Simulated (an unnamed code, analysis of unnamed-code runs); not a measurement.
# Where N_C puts its levels in the gap of C (Fd-3m)

Wanted: the transition levels of a substitutional impurity in C (Fd-3m), from a cell of 128 host atoms with 1 C taken out and 1 N put in.

Calculated with the unnamed code; place-levels on LDA runs: charge-transition levels and formation energies with image-charge correction and potential alignment at the atomic sites.

**What experiment says.**

“Enhanced Electron Emission Performance and Air‐Surface Stability in ScO‐Terminated Diamond for Thermionic Energy Converters” (2024, pmc:11600692) quotes from earlier work for C, diamond (bulk crystal): band gap (experimental band gap used as input) 5.47 eV [Literature experimental gap used as input, no source or temperature given; indirect gap …].

## Step 1: Set-up

The cell holds 128 atoms: 127 C and 1 N. Cell: a = 9.989 Å, b = 9.989 Å, c = 9.989 Å, α = 60.0°, β = 60.0°, γ = 60.0°. It derives from C (space group Fd-3m). Nearest the centre at fractional (0.500, 0.500, 0.500): N85 at 0.00 Å, C86 at 1.53 Å, C78 at 1.53 Å, C84 at 1.53 Å, C54 at 1.53 Å, C117 at 2.50 Å, C93 at 2.50 Å, C87 at 2.50 Å.

Screening for the image-charge correction: ε∞ = 5.87, ε0 = 5.87, from a response run on this crystal (DFPT, PBEsol) at that run's own cell.

The cell's shortest repeat is 10.0 Å.

## Step 2: The runs of each charge state

Levels follow from differences of total energies between charge states, each relaxed by itself.

Random displacements of about 0.05 Å break the site symmetry at the start, so that the relaxation can reach a distorted minimum if there is one. Forces are taken at the zone centre alone. The cell holds 1 electron fewer than the neutral one, with a uniform background that keeps it neutral on the whole.

The sampling was tested on the host first: at the k-points planned (1x1x1 Gamma-centred) its energy lies 0.066 eV an atom from the dense-mesh value, so the final energies take a denser sampling.

One state's input; the others differ in charge, spin, start and seed, and in occupations where the table says so.

Input file qp1.relax_smeared/input.yaml:

```yaml
crystal:
  lattice:
    - [0.0, 1.76586469, 1.76586469]
    - [1.76586469, 0.0, 1.76586469]
    - [1.76586469, 1.76586469, 0.0]
  atoms:
    - { symbol: C, position: [0.0, 0.0, 0.0] }
    - { symbol: C, position: [0.25, 0.25, 0.25] }
  supercell: [4, 4, 4]
  defects: [{ substitution: { at: 84, symbol: "N" } }]
total_charge: 1
basis:
  ecutwfc: 420
  xc_grid: 2
hamiltonian:
  xc: lda
kpoints:
  mp_grid: { grid: [1, 1, 1] }
scf:
  occupations: { method: fermi_dirac, width: 0.01 }
  max_iter: 100
output:
  forces: true
  charged_corrections: { epsilon: 5.87, static_epsilon: 5.87 }
relax:
  f_tol: 0.01
  max_steps: 80
  random_displacement: { amplitude: 0.05, seed: 7 }
checkpoint:
  write: "../qp1.relax_smeared.run"
  compress: false
  write_wavefunctions: true
  write_every: 100000
```

The run is started by

```
$ dft run input.yaml --threads 4 --pin off --max-ram 7536MiB --backend cpu --events-out ev --progress --plain --runs-dir out
```

Defect states can disperse in a cell of this size, so the energy is taken again at a 2×2×2 shifted mesh, on the relaxed structure.

The run of this state that the levels use, under LDA:

Input file qp1.point/input.yaml:

```yaml
crystal:
  checkpoint: "../qp1.relax_smeared.run"
  host: checkpoint
total_charge: 1
basis:
  ecutwfc: 420
  xc_grid: 2
hamiltonian:
  xc: lda
kpoints:
  mp_grid: { grid: [2, 2, 2], shift: [0.5, 0.5, 0.5] }
scf:
  occupations: { method: fermi_dirac, width: 0.01 }
  max_iter: 100
output:
  forces: true
  eigenvalues: true
  charged_corrections:
    epsilon: 5.87
    static_epsilon: 5.87
    defect_position: [0.5, 0.5, 0.5]
  eigenstates: { localisation: true }
  populations: true
  band_densities: [{ bands: [v1, v1] }, { bands: [c1, c1] }]
  write_density: true
  write_potential: true
  volumetric_format: npy
checkpoint:
  write: "../qp1.point.run"
  compress: false
  write_wavefunctions: false
  write_every: 100000
```

Relaxations under LDA at the zone centre alone; times on 4 threads of Arm Neoverse V2, shared host:

| charge | moment (μB) | occupations | outcome | steps | largest displacement against the far atoms (Å) | time |
| --- | --- | --- | --- | --- | --- | --- |
| +1 | 0 | fermi-dirac | converged | 5 | 0.01 | 26 s |
| 0 | 1 | fermi-dirac | converged | 8 | 0.23 | 75 s |

Single points under LDA at a 2×2×2 shifted mesh; times on 4 threads of Arm Neoverse V2, shared host:

| charge | moment (μB) | occupations | outcome | time |
| --- | --- | --- | --- | --- |
| +1 | 0 | fermi-dirac | converged | 87 s |
| 0 | 1 | fermi-dirac | converged | 3.6 min |

Distances (Å) from N85 to the nearest atoms after relaxation with LDA:

| charge | moment (μB) | 1. | 2. | 3. | 4. | 5. | 6. |
| --- | --- | --- | --- | --- | --- | --- | --- |
| 0 | 1 | C 1.46 | C 1.46 | C 1.46 | C 1.98 | C 2.35 | C 2.35 |
| +1 | 0 | C 1.54 | C 1.54 | C 1.54 | C 1.54 | C 2.49 | C 2.49 |

## Step 3: place-levels, LDA

A charged cell interacts with its images and the background, and its potential has another zero than the host's. place-levels removes the first by a point-charge model, screened by the static dielectric constant since the ions have relaxed around the charge, and the second by comparing potentials at atoms far from the defect.

The host is a run of the defect-free crystal in the same cutoffs, grids and k-points, so that basis and sampling errors cancel in part in the differences. The host is run in a cell of 2 atoms on a matching mesh. Its band edges are searched through the zone by a band path, so the gap is smaller than, or equal to, that on the mesh. Chemical potentials are energies per atom of C (diamond) and N (N2 molecule), run with the same functional and cutoff. Carbon is taken as diamond, which semilocal functionals can put about 0.1 eV an atom over graphite.

Input file levels.point.yaml:

```yaml
host:
  run: host.point.run
states: [qp1.point.run, q0_M1.point.run]
geometry_from:
  qp1.point.run: qp1.relax_smeared.run
  q0_M1.point.run: q0_M1.relax_smeared.run
chemical_potentials:
  C:
    energy: -242.992617
    dataset: <sha256 of the dataset>
  "N":
    energy: -373.57575
    dataset: "<sha256 of the dataset>"
epsilon: 5.87
static_epsilon: 5.87
vertical:
  - { from: qp1.point.run, to: qp1.point_neutral.run }
```

The run is started by

```
$ dft place-levels levels.point.yaml -- --threads 4 --pin off --max-ram 7536MiB
```

Numbers of over 12 decimals in the logs are rounded to 6 here.

The log of the run:

```text
[... repeated set-up lines and file paths are left out, and long positions are rounded to six places ...]
(+1/0) 2.974 eV above the valence edge, 1.196 eV under the conduction edge
formation energy of charge +1: +0.440 eV with the Fermi level at the valence edge
formation energy of charge 0: +3.414 eV with the Fermi level at the valence edge
vertical +1 to 0: no energy, since no alignment is typed
  the change from vertical[0].from (qp1.point.run) to vertical[0].to (qp1.point_neutral.run): by its potential at epsilon 5.87 it stands at 0.493 0.493 0.493, with an rms radius of about 3.2 Å (1.9 1.9 1.9 Å across the planes of the cell's vectors); [...]
  edges by lda, gap 4.170 eV; the host is sampled to repeats of 19.98 Å
  the defect's cells are sampled to repeats of 19.98 Å, like sampling
  charge +1: -31246.8027 eV with its correction of +0.386 eV, at epsilon 5.87, aligned at sites: -0.0117 eV, mean over 41 atomic sites at or beyond 4.99 Å from the defect at [0.5000, 0.5000, 0.5000], with +0.000000 for the charge's moments and without [...]
  charge 0: +0.000 eV for its dipole among its images, +0.000 omitted
  of states[0] (qp1.point.run): it parts from the run at its places by a charge that spreads by about 1.9 Å along one vector (1.4 Å or more is wide), by its potential at epsilon 5.87, taken for that of held ions (one typed too small widens it), where the cell [...]
  of states[1] (q0_M1.point.run): it set out from the moments of a save, which an earlier run chose (saved_moments_taken)
  of vertical[0].from (qp1.point.run): it parts from the run at its places by a charge that spreads by about 1.9 Å along one vector (1.4 Å or more is wide), by its potential at epsilon 5.87, taken for that of held ions (one typed too small widens it), where [...]
  of vertical[0].to (qp1.point_neutral.run): its moments are held at its close (magnetization.spin_locking), by a field of 0.048 eV a Bohr magneton, and its energy and levels are of the state that this holds: a run that lets them go can end lower
```

The job ended after 0.26 s (4 threads of Arm Neoverse V2, shared host).

Levels between the charges placed, in eV above the valence top:

|  | gap (eV) | (+1/0) |
| --- | --- | --- |
| LDA | 4.17 | 2.97 |

Corrections by state:

| charge | moment (μB) | image terms and alignment (eV) | band filling (eV) | ε used | over the lowest of its charge, as the program ranks them, band filling apart (eV) |
| --- | --- | --- | --- | --- | --- |
| +1 | 0.0 | 0.386 | - | 5.87 | 0.000 |
| 0 | 1.0 | 0.000 | - | - | 0.000 |

The charged structures listed were also run neutral, and place-levels reads from each pair, by the potential or the spins, how wide the charge is by which they differ; that can be the carrier of either run.

| charge | rms radius (Å) | spread where it is widest against the cell (Å) | wide from (Å) | reading |
| --- | --- | --- | --- | --- |
| +1 | 3.2 | 1.86 | 1.41 | wide |

The neutral runs of these pairs need not share the spin of the lowest neutral state, and very wide values only mean spread over the cell.

From the program's caveats on the states, each cut to its opening words:

- charge +1: it parts from the run at its places by a charge that spreads by about 1.9 Å along one vector (1.4 Å or more is wide), by its potential at epsilon 5.87, taken [...]
- charge 0 (1 μB): it set out from the moments of a save, which an earlier run chose

Chemical potentials of the elements' reference phases, run alike. Formation energy by charge state (elemental references; gap 4.17 eV):

| charge | at valence top (eV) | at conduction bottom (eV) | correction included (eV) |
| --- | --- | --- | --- |
| +1 | 0.44 | 4.61 | 0.39 |
| 0 | 3.41 | 3.41 | 0.00 |

(Fermi level (eV), lowest formation energy (eV)): (0.00, 0.44), (0.38, 0.82), (0.76, 1.20), (1.14, 1.58), (1.52, 1.96), (1.89, 2.33), (2.28, 2.72), (2.65, 3.10), (3.03, 3.41), (3.41, 3.41), (3.79, 3.41), (4.17, 3.41)

## Step 4: What came out

```yaml
gap_of_the_host: 4.17 eV (LDA)
level_plus_1_over_0: 2.97 eV above the valence top
lowest_of_the_charges_placed_just_above_the_valence_top_0p02_ev: +1
lowest_of_the_charges_placed_just_below_the_conduction_bottom_0p02_ev: 0
lowest_formation_energy_at_mid_gap_of_the_charges_run_elemental_references: 2.53 eV
```

In words: Of the charges placed (0 and +1), the lowest changes at 2.97 eV (+1/0) above the valence top, in a gap of 4.17 eV. Charges above +1 and below 0 were not placed, so these runs say nothing of levels that involve them. States placed: +1 at 0 μB; 0 at 1 μB. Other spin states or structures, where not listed, weren't placed. N is taken at its element; compounds, which aren't counted here, bound the chemical potentials and would shift these formation energies. What this leaves open: LDA makes the gap too small and tends to spread out bound carriers; where a gas molecule sets a chemical potential or the host's formation energy, its binding is uncorrected; force components of up to 0.10 eV/Å remain in a run at the final settings.

Calculation against experiment:

| quantity | measured | LDA |
| --- | --- | --- |
| band gap (least gap of the host) (eV) | 5.47 | 4.17 (-1.30 eV) |

Measured values from pmc:11600692 (2024).

**Verdict.** The band gap is off by -1.30 eV: a clear miss. Local and semilocal functionals usually give gaps below the measured ones. Zero-point and thermal motion shift the measured gap.

[Logs are printed without paths, hosts, clocks, repeated set-up lines and the standing remarks that a program may print on its own settings, such as how far it seeks lower states.]

[Hosts, paths, dates, database ids (printed as entryN), source tags and the programs' standing remarks are cut or masked in the printed files.]

[Where a table of states has a column of steps, it counts the stored structures, which are thinned; the runs took as many ionic steps or more.]

[A defect's name tells the site on which it was built; relaxed atoms can leave that site.]

[For some hosts the program warned that the k-mesh of the response run may be too coarse for force constants and the static dielectric constant; such warnings are not shown here.]
